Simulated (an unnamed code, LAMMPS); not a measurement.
## Neighbourhoods of single atoms in amorphous carbon (330 atoms)

Density of this cell: 2.92 g/cm³. The cell holds 330 atoms: 330 C. Cell: a = 13.113 Å, b = 13.113 Å, c = 13.113 Å, α = 90.0°, β = 90.0°, γ = 90.0°. 330 atoms (330 C) placed at random at 2.92 g/cm³, melted at 6000 K for 10 ps at fixed volume with the Tersoff potential (Tersoff, Phys. Rev. B 39, 5566 (1989)). Quenched from 6000 K to 300 K at 100 K/ps and fixed volume, held 5 ps, then minimised at fixed cell.

Computed with the unnamed code: Kohn-Sham DFT, PBE, PAW (set soft_2), plane waves; cutoff 420 eV, Γ point, fermi-dirac smearing of 0.025 eV. Geometry: the geometry as built.

The whole cell was solved; only parts of it are printed.

A closer look about C326, which has 2 bonded neighbours where the commonest count for C is 3: 46 atoms, nearest first, numbered in the order of the input, with positions taken from that point.

| atom | x | y | z | distance (Å) | bonds | Löwdin charge (e) | Fx | Fy | Fz (eV/Å) |
| --- | --- | --- | --- | --- | --- | --- | --- | --- | --- |
| C326 | 0.00 | 0.00 | 0.00 | 0.00 | 2 | -0.02 | -0.57 | 1.16 | -0.25 |
| C9 | 1.19 | 0.65 | 0.24 | 1.37 | 3 | 0.07 | 1.28 | -1.48 | -1.32 |
| C327 | -0.86 | 0.31 | -1.03 | 1.38 | 3 | 0.03 | 0.21 | -0.68 | -0.60 |
| C100 | 0.34 | -1.86 | 0.91 | 2.10 | 3 | 0.04 | -1.65 | 1.26 | 0.99 |
| C289 | -0.86 | -2.02 | -0.01 | 2.20 | 3 | 0.06 | 0.80 | 0.02 | -0.27 |
| C229 | -0.44 | -0.07 | -2.35 | 2.39 | 3 | 0.03 | 1.48 | -0.31 | -0.34 |
| C157 | 1.29 | 1.51 | 1.35 | 2.40 | 3 | 0.09 | 0.39 | 0.48 | 1.26 |
| C260 | -2.30 | -0.24 | 0.67 | 2.41 | 3 | 0.08 | 0.44 | 0.53 | 1.51 |
| C165 | -2.28 | 0.47 | -0.65 | 2.42 | 4 | 0.03 | -0.42 | -1.57 | 0.82 |
| C248 | 2.18 | 0.83 | -0.75 | 2.45 | 3 | 0.05 | -0.31 | 1.84 | -1.00 |
| C26 | 1.77 | -1.94 | 0.39 | 2.66 | 4 | 0.03 | -0.82 | 0.15 | -0.61 |
| C113 | -1.86 | 0.49 | 1.84 | 2.66 | 3 | -0.01 | 0.96 | 0.14 | -0.89 |
| C254 | 0.10 | 2.65 | -0.28 | 2.67 | 3 | 0.02 | -0.96 | 1.59 | -2.55 |
| C56 | 0.08 | -1.43 | 2.30 | 2.71 | 3 | 0.03 | 0.72 | 0.65 | -1.09 |
| C321 | -2.05 | -1.69 | 0.71 | 2.75 | 3 | -0.01 | -0.04 | -0.83 | 3.02 |
| C91 | 1.55 | -2.15 | -1.07 | 2.86 | 3 | 0.00 | 1.64 | -1.22 | -2.91 |
| C286 | -0.94 | -0.33 | 2.78 | 2.95 | 4 | 0.05 | 1.26 | -0.07 | 0.50 |
| C300 | 2.81 | -0.85 | 0.72 | 3.03 | 3 | -0.01 | 0.28 | 0.49 | 2.44 |
| C88 | -0.96 | -2.43 | -1.59 | 3.06 | 4 | 0.03 | 0.29 | -0.65 | 2.24 |
| C290 | 2.16 | 0.19 | -2.17 | 3.07 | 4 | 0.04 | 1.52 | 0.52 | -0.79 |
| C120 | 0.54 | 2.78 | 1.24 | 3.09 | 4 | 0.04 | 0.64 | -0.80 | -1.41 |
| C108 | 0.82 | 0.57 | -2.93 | 3.10 | 4 | 0.05 | -0.46 | 0.01 | 0.55 |
| C49 | 1.20 | 2.58 | -1.37 | 3.16 | 3 | -0.02 | -0.34 | 1.30 | 2.69 |
| C7 | -2.53 | 2.07 | -0.47 | 3.30 | 4 | 0.05 | -0.81 | 2.05 | 0.69 |
| C38 | -1.10 | -1.39 | -2.83 | 3.34 | 4 | 0.04 | -1.85 | 0.76 | 0.75 |
| C207 | -1.28 | 3.00 | -0.72 | 3.35 | 3 | -0.05 | 0.60 | 0.34 | -0.56 |
| C141 | 2.27 | -1.32 | -2.10 | 3.36 | 3 | 0.01 | -0.67 | -0.02 | 0.78 |
| C168 | 0.41 | -3.11 | -1.37 | 3.43 | 3 | 0.00 | 0.18 | -2.63 | 1.72 |
| C199 | -3.11 | -0.36 | -1.61 | 3.53 | 3 | -0.03 | -0.54 | 0.03 | -0.41 |
| C172 | 2.84 | -0.14 | 2.10 | 3.53 | 3 | 0.01 | 1.34 | -2.54 | 2.80 |
| C146 | 0.80 | 2.12 | -2.75 | 3.57 | 4 | 0.03 | 0.06 | 2.04 | 0.46 |
| C153 | 2.48 | 1.37 | 2.20 | 3.59 | 4 | 0.05 | 0.53 | -1.23 | -0.44 |
| C23 | -0.31 | 2.62 | 2.45 | 3.60 | 3 | -0.02 | -0.14 | -0.70 | -0.23 |
| C10 | 3.31 | 1.57 | -0.24 | 3.67 | 3 | 0.05 | -2.21 | 0.39 | 4.74 |
| C13 | 0.02 | 0.41 | 3.73 | 3.75 | 3 | -0.01 | 1.39 | 1.08 | -0.08 |
| C147 | 1.04 | -1.63 | 3.35 | 3.87 | 3 | 0.04 | -2.09 | 0.94 | -0.11 |
| C82 | -2.33 | -2.43 | 1.99 | 3.91 | 3 | 0.02 | 0.86 | 0.49 | 0.25 |
| C124 | -2.55 | -0.79 | -2.88 | 3.93 | 3 | 0.07 | -1.28 | -0.22 | 1.15 |
| C223 | -2.88 | 1.64 | 2.33 | 4.05 | 4 | 0.03 | 2.25 | 0.01 | -1.37 |
| C247 | 3.34 | 2.08 | 1.16 | 4.10 | 3 | 0.00 | -0.70 | -2.06 | -2.59 |
| C273 | 0.10 | 1.87 | 3.66 | 4.12 | 3 | -0.01 | -0.46 | -1.82 | 0.34 |
| C77 | 2.45 | -3.17 | 1.03 | 4.14 | 4 | 0.05 | 0.76 | -0.60 | 2.59 |
| C3 | -1.75 | 1.82 | -3.33 | 4.18 | 3 | 0.04 | -1.36 | -0.23 | -1.74 |
| C119 | 4.06 | -1.00 | -0.10 | 4.18 | 3 | 0.02 | -0.91 | 1.83 | -1.58 |
| C259 | -3.38 | 2.39 | 0.88 | 4.23 | 4 | 0.04 | -2.23 | -0.67 | -1.21 |
| C63 | -0.53 | 2.73 | -3.25 | 4.27 | 4 | 0.04 | -1.64 | 0.82 | -1.73 |

The column of bonds counts only the pairs C-C within 1.85 Å; other neighbours, such as metal atoms beside each other in a compound, aren't counted, and periodic images can show an atom twice.

Local excerpt of 46 atoms (numbers count through the whole input) about C251, which bears the longest force; x, y, z are measured from there.

| atom | x | y | z | distance (Å) | bonds | Löwdin charge (e) | Fx | Fy | Fz (eV/Å) |
| --- | --- | --- | --- | --- | --- | --- | --- | --- | --- |
| C251 | 0.00 | 0.00 | 0.00 | 0.00 | 3 | 0.05 | -2.24 | -1.94 | 5.45 |
| C109 | -0.60 | -1.08 | 0.82 | 1.48 | 3 | -0.02 | 0.00 | 2.02 | -2.73 |
| C111 | 1.21 | 0.60 | 0.63 | 1.49 | 3 | 0.01 | -0.37 | -0.56 | -0.99 |
| C317 | -0.82 | 0.96 | -0.85 | 1.52 | 4 | 0.04 | 2.75 | 0.91 | -0.86 |
| C44 | 0.56 | 1.35 | -1.60 | 2.17 | 3 | 0.03 | -0.13 | -0.38 | -3.55 |
| C245 | 1.66 | 0.44 | -1.50 | 2.28 | 3 | 0.06 | -0.22 | 3.21 | 2.25 |
| C202 | 1.09 | -1.85 | -0.90 | 2.33 | 3 | 0.08 | -1.74 | 0.48 | 0.32 |
| C311 | -1.08 | 2.18 | -0.03 | 2.43 | 3 | 0.05 | -0.42 | -0.51 | 1.36 |
| C214 | -0.29 | -0.93 | 2.24 | 2.44 | 3 | 0.07 | 2.71 | 0.05 | -0.18 |
| C37 | 1.38 | -0.87 | -1.89 | 2.50 | 3 | 0.04 | -0.10 | -2.21 | 1.44 |
| C250 | 2.02 | -0.42 | 1.47 | 2.53 | 4 | 0.04 | -1.51 | -0.41 | -0.05 |
| C258 | -1.98 | 0.35 | -1.58 | 2.55 | 3 | 0.02 | -4.67 | 1.89 | 1.10 |
| C27 | 1.07 | 2.07 | 1.12 | 2.58 | 4 | 0.05 | 0.86 | -0.25 | -0.97 |
| C92 | 1.98 | -1.74 | 0.52 | 2.69 | 4 | 0.03 | 0.63 | -0.48 | -2.55 |
| C68 | -1.62 | -2.15 | 0.42 | 2.72 | 4 | 0.05 | -1.05 | 1.02 | 0.67 |
| C50 | 1.11 | -0.88 | 2.59 | 2.96 | 3 | 0.01 | -0.56 | 1.02 | 0.45 |
| C134 | 0.12 | 3.02 | 0.30 | 3.03 | 4 | 0.02 | -0.47 | -0.13 | -0.23 |
| C313 | 0.47 | 1.80 | 2.48 | 3.10 | 3 | 0.02 | 1.04 | -0.10 | 2.93 |
| C255 | -0.94 | 1.34 | 2.65 | 3.11 | 3 | -0.03 | 1.69 | 0.36 | -0.96 |
| C115 | -1.64 | -0.56 | -2.70 | 3.21 | 4 | 0.05 | 1.65 | 0.61 | 0.97 |
| C270 | -1.26 | -0.11 | 2.98 | 3.23 | 4 | 0.05 | -1.72 | -0.03 | -0.44 |
| C215 | -1.54 | -1.97 | -2.25 | 3.36 | 3 | 0.02 | -1.09 | -1.92 | 1.61 |
| C94 | 0.46 | -3.10 | -1.37 | 3.42 | 3 | 0.00 | 1.82 | 0.80 | 0.26 |
| C79 | -2.28 | -2.36 | -1.01 | 3.43 | 3 | -0.04 | 1.07 | 0.62 | -1.59 |
| C135 | 3.14 | 0.83 | -1.42 | 3.54 | 4 | 0.04 | 0.56 | -0.50 | -0.63 |
| C287 | -2.79 | -1.75 | 1.35 | 3.56 | 3 | -0.01 | -0.52 | 2.23 | 2.33 |
| C130 | 3.14 | -1.62 | -0.51 | 3.57 | 3 | 0.06 | 0.62 | -1.96 | -0.48 |
| C243 | 0.72 | 2.64 | -2.32 | 3.59 | 4 | 0.05 | 0.86 | -0.54 | 0.72 |
| C64 | -2.42 | 2.66 | 0.30 | 3.60 | 4 | 0.05 | 0.07 | -0.34 | 0.45 |
| C230 | -0.56 | 0.12 | -3.58 | 3.63 | 3 | -0.01 | 1.46 | -0.58 | -0.32 |
| C102 | -2.70 | -0.60 | 2.45 | 3.70 | 3 | -0.02 | -2.06 | -0.75 | -1.62 |
| C278 | 0.23 | -3.24 | 1.77 | 3.70 | 3 | 0.01 | -0.33 | -1.35 | 2.27 |
| C139 | -3.42 | 0.76 | -1.25 | 3.72 | 3 | 0.00 | 2.45 | -1.34 | -0.81 |
| C17 | -0.87 | -3.56 | 0.76 | 3.74 | 4 | 0.03 | 1.23 | -0.68 | 0.19 |
| C181 | 1.67 | -3.11 | 1.27 | 3.75 | 4 | 0.02 | 1.20 | -1.74 | -0.11 |
| C293 | 2.36 | 2.76 | 1.35 | 3.87 | 3 | -0.04 | 2.57 | 1.91 | 0.13 |
| C197 | 0.29 | 3.70 | -1.17 | 3.90 | 4 | 0.05 | -0.05 | -1.11 | -1.69 |
| C65 | 1.68 | -1.23 | -3.29 | 3.90 | 4 | 0.05 | -0.48 | 0.99 | -0.26 |
| C292 | 3.84 | -0.35 | -0.71 | 3.92 | 3 | -0.06 | 2.29 | 0.46 | 0.76 |
| C213 | 3.37 | 0.02 | 2.05 | 3.95 | 3 | 0.02 | 0.70 | 0.90 | -1.03 |
| C330 | -2.89 | 2.20 | 1.67 | 4.00 | 3 | 0.03 | -4.06 | 0.44 | 0.10 |
| C36 | -0.09 | -4.03 | -0.47 | 4.06 | 3 | 0.01 | -0.62 | -2.14 | -0.33 |
| C126 | 3.37 | 2.14 | -0.76 | 4.07 | 3 | 0.01 | -0.13 | -0.13 | 1.27 |
| C268 | 3.48 | 2.18 | 0.70 | 4.17 | 3 | -0.01 | 0.20 | -0.78 | -2.37 |
| C253 | -2.03 | 2.31 | 2.89 | 4.22 | 4 | 0.03 | 0.22 | -0.01 | -0.61 |
| C221 | -3.56 | 2.20 | -0.67 | 4.24 | 4 | 0.05 | -0.01 | 0.28 | 1.50 |

The column of bonds counts only the pairs C-C within 1.85 Å; other neighbours, such as metal atoms beside each other in a compound, aren't counted, and periodic images can show an atom twice.

Local excerpt of 34 atoms (numbers count through the whole input) about C276, whose charge lies farthest from its element's mean; x, y, z are measured from there.

| atom | x | y | z | distance (Å) | bonds | Löwdin charge (e) | Fx | Fy | Fz (eV/Å) |
| --- | --- | --- | --- | --- | --- | --- | --- | --- | --- |
| C276 | 0.00 | 0.00 | 0.00 | 0.00 | 3 | -0.07 | -0.89 | -0.05 | -0.53 |
| C64 | -0.11 | -1.50 | -0.20 | 1.52 | 4 | 0.05 | 0.07 | -0.34 | 0.45 |
| C219 | 0.96 | 0.42 | 1.14 | 1.55 | 4 | 0.03 | -0.39 | -0.07 | 0.42 |
| C274 | -0.53 | 1.07 | -1.03 | 1.58 | 4 | 0.05 | 0.88 | 0.13 | 0.34 |
| C330 | -0.58 | -1.96 | 1.17 | 2.35 | 3 | 0.03 | -4.06 | 0.44 | 0.10 |
| C314 | -0.82 | 2.23 | -0.18 | 2.39 | 3 | 0.05 | 0.63 | 0.72 | 2.61 |
| C311 | 1.23 | -1.98 | -0.52 | 2.39 | 3 | 0.05 | -0.42 | -0.51 | 1.36 |
| C179 | 0.61 | 1.24 | -2.03 | 2.45 | 3 | 0.00 | -0.41 | 1.53 | -1.18 |
| C191 | 2.42 | 0.16 | 0.73 | 2.53 | 4 | 0.04 | -0.53 | -1.42 | 0.03 |
| C184 | 0.75 | 1.85 | 1.56 | 2.53 | 3 | 0.07 | -0.13 | -0.07 | -0.77 |
| C221 | -1.26 | -1.96 | -1.17 | 2.61 | 4 | 0.05 | -0.01 | 0.28 | 1.50 |
| C31 | 0.59 | -0.37 | 2.52 | 2.62 | 4 | 0.05 | 0.24 | 0.48 | -1.22 |
| C156 | 1.30 | 0.00 | -2.33 | 2.67 | 3 | 0.00 | -0.95 | -0.81 | -1.16 |
| C134 | 2.43 | -1.14 | -0.20 | 2.69 | 4 | 0.02 | -0.47 | -0.13 | -0.23 |
| C256 | -1.82 | 0.96 | -1.86 | 2.77 | 3 | 0.06 | 0.78 | -2.62 | -0.10 |
| C136 | -1.63 | 2.09 | 1.00 | 2.83 | 3 | 0.05 | 0.09 | 0.02 | -3.07 |
| C283 | -2.89 | -0.15 | -0.01 | 2.90 | 3 | 0.01 | 0.10 | -1.16 | 1.14 |
| C143 | -1.99 | -1.90 | 1.23 | 3.02 | 3 | 0.01 | 3.56 | 0.00 | -1.81 |
| C266 | -2.61 | 0.90 | 1.25 | 3.03 | 4 | 0.05 | 0.53 | 1.62 | -0.31 |
| C253 | 0.27 | -1.85 | 2.39 | 3.03 | 4 | 0.03 | 0.22 | -0.01 | -0.61 |
| C241 | -1.45 | -1.15 | -2.42 | 3.05 | 3 | 0.01 | 0.33 | 1.06 | 0.54 |
| C319 | -0.58 | 0.58 | 2.96 | 3.07 | 4 | 0.03 | -0.16 | -0.74 | -0.10 |
| C197 | 2.60 | -0.45 | -1.67 | 3.12 | 4 | 0.05 | -0.05 | -1.11 | -1.69 |
| C187 | -2.57 | -1.78 | -0.16 | 3.13 | 4 | 0.02 | 2.45 | 0.50 | 0.61 |
| C236 | 3.01 | 1.30 | -0.14 | 3.28 | 4 | 0.04 | -0.45 | 0.17 | 0.52 |
| C85 | -2.11 | 0.22 | 2.54 | 3.31 | 4 | 0.02 | 0.52 | 0.48 | 0.20 |
| C233 | 2.19 | 2.52 | -0.24 | 3.35 | 3 | 0.00 | -0.41 | 1.75 | -3.01 |
| C4 | -3.13 | 0.56 | -1.26 | 3.42 | 4 | 0.03 | -0.40 | 1.39 | 0.47 |
| C123 | -0.12 | 2.11 | 2.74 | 3.46 | 4 | 0.01 | 0.72 | -1.50 | -1.13 |
| C98 | 1.54 | 2.96 | 1.00 | 3.48 | 4 | 0.04 | 0.07 | 0.27 | 0.74 |
| C325 | -0.18 | 3.49 | -0.43 | 3.52 | 3 | 0.02 | -0.13 | 0.01 | -0.36 |
| C112 | 0.89 | -0.76 | -3.45 | 3.64 | 3 | 0.01 | 0.66 | 1.19 | 1.98 |
| C21 | -2.66 | -1.22 | 2.34 | 3.75 | 4 | 0.03 | -0.31 | 0.33 | -0.57 |
| C317 | 1.49 | -3.20 | -1.35 | 3.78 | 4 | 0.04 | 2.75 | 0.91 | -0.86 |

The column of bonds counts only the pairs C-C within 1.85 Å; other neighbours, such as metal atoms beside each other in a compound, aren't counted, and periodic images can show an atom twice.

The surroundings of C244, picked at random, nearest first, numbered as they follow in the input and with coordinates relative to it.

| atom | x | y | z | distance (Å) | bonds | Löwdin charge (e) | Fx | Fy | Fz (eV/Å) |
| --- | --- | --- | --- | --- | --- | --- | --- | --- | --- |
| C244 | 0.00 | 0.00 | 0.00 | 0.00 | 3 | 0.04 | 3.46 | -2.09 | 0.57 |
| C51 | -0.81 | 1.07 | 0.48 | 1.42 | 3 | 0.06 | -2.84 | -2.00 | 0.26 |
| C138 | 0.82 | 0.27 | -1.22 | 1.49 | 3 | 0.02 | 0.98 | -0.30 | 0.26 |
| C169 | 0.48 | -1.09 | 0.94 | 1.51 | 3 | 0.05 | 1.53 | 0.16 | -1.10 |
| C67 | -0.78 | -1.67 | -1.22 | 2.21 | 3 | 0.06 | -2.29 | -1.16 | 0.62 |
| C323 | -0.04 | 2.25 | 0.68 | 2.35 | 3 | 0.02 | 2.27 | -0.35 | 1.62 |
| C262 | -1.89 | 0.64 | -1.27 | 2.36 | 3 | 0.04 | 2.36 | 1.08 | -0.89 |
| C174 | 1.77 | -0.75 | -1.55 | 2.47 | 3 | 0.08 | -3.11 | 1.37 | -0.46 |
| C1 | -1.31 | -0.54 | -2.08 | 2.52 | 4 | 0.01 | -2.72 | 0.06 | -0.21 |
| C61 | 1.23 | -2.18 | 0.31 | 2.53 | 3 | 0.01 | -0.06 | 0.27 | 3.13 |
| C205 | -2.11 | 0.86 | 1.14 | 2.55 | 3 | -0.06 | 0.68 | -0.84 | 1.49 |
| C280 | -1.51 | -2.07 | 0.05 | 2.56 | 3 | -0.01 | 0.35 | -2.07 | -2.46 |
| C140 | 1.62 | 0.91 | 1.91 | 2.67 | 3 | 0.03 | 3.63 | 0.01 | 0.63 |
| C20 | 0.64 | 1.49 | -2.16 | 2.70 | 3 | -0.02 | -0.01 | 0.98 | 0.19 |
| C69 | 0.33 | -0.99 | 2.50 | 2.71 | 4 | 0.04 | -0.69 | -1.12 | 0.22 |
| C82 | 2.58 | 0.24 | 1.03 | 2.79 | 3 | 0.02 | 0.86 | 0.49 | 0.25 |
| C34 | 1.50 | -2.15 | -1.13 | 2.85 | 4 | 0.03 | 0.69 | 0.25 | 0.05 |
| C194 | 1.07 | 2.17 | 1.52 | 2.86 | 3 | 0.09 | -3.30 | -2.39 | -2.84 |
| C39 | -1.48 | 1.99 | -1.51 | 2.90 | 3 | 0.03 | 1.23 | -0.01 | 0.47 |
| C321 | 2.86 | 0.98 | -0.25 | 3.03 | 3 | -0.01 | -0.04 | -0.83 | 3.02 |
| C154 | -1.16 | -0.70 | 2.84 | 3.15 | 3 | 0.02 | -1.55 | -0.93 | -0.37 |
| C71 | -3.21 | -0.07 | 0.44 | 3.24 | 4 | 0.04 | -0.59 | 0.13 | -0.09 |
| C322 | 0.19 | -2.69 | -1.86 | 3.27 | 4 | 0.04 | -1.45 | 0.02 | 0.69 |
| C182 | 1.06 | 0.24 | 3.10 | 3.28 | 4 | 0.03 | -0.94 | 0.75 | 1.60 |
| C121 | -2.92 | -1.58 | 0.36 | 3.34 | 4 | 0.05 | 0.53 | 0.90 | -0.20 |

The column of bonds counts only the pairs C-C within 1.85 Å; other neighbours, such as metal atoms beside each other in a compound, aren't counted, and periodic images can show an atom twice.

Neighbours are counted within 1.85 Å (C-C).

Length of the force by element and coordination:

| element | coordination | atoms | mean length of the force (eV/Å) | spread | least | most |
| --- | --- | --- | --- | --- | --- | --- |
| C | all | 330 | 2.10 | 1.03 | 0.384 | 6.20 |
| C | 2 | 1 | 1.32 | 0 | 1.32 | 1.32 |
| C | 3 | 226 | 2.36 | 1.04 | 0.384 | 6.20 |
| C | 4 | 103 | 1.53 | 0.726 | 0.475 | 4.25 |

The mean of these charges, 0.025 e, is only the charge that the projection spills.

Löwdin charges by element and coordination (they lack the spilled electrons, 0.025 e an atom on average):

| element | coordination | atoms | mean charge (e) | spread | least | most |
| --- | --- | --- | --- | --- | --- | --- |
| C | all | 330 | 0.0251 | 0.0276 | -0.0672 | 0.0921 |
| C | 2 | 1 | -0.0191 | 0 | -0.0191 | -0.0191 |
| C | 3 | 226 | 0.0195 | 0.0308 | -0.0672 | 0.0921 |
| C | 4 | 103 | 0.038 | 0.0103 | 0.0093 | 0.0629 |

The quench rate of 100 K/ps is many orders above laboratory rates, so the cell is likely richer in defects and strain than a real sample. The network of bonds at the start is that of the classical potential that made the cell, and needn't be the one that DFT or experiment would give. Only the Γ point is sampled, in a cell whose shortest periodic width is 13 Å, which is coarse for a cell with partly filled levels. The Löwdin charges lack the electrons that the projection spills, 0.025 e an atom on average.

Measured cost: 93 s on 4 threads of Intel Xeon Platinum 8559C (Emerald Rapids), shared host (unnamed code, SCF and DOS, PBE, C, 330 atoms, k-mesh 1×1×1, cutoff 420 eV).

[Hosts, paths, dates, database ids (printed as entryN), source tags and the programs' standing remarks are cut or masked in the printed files.]
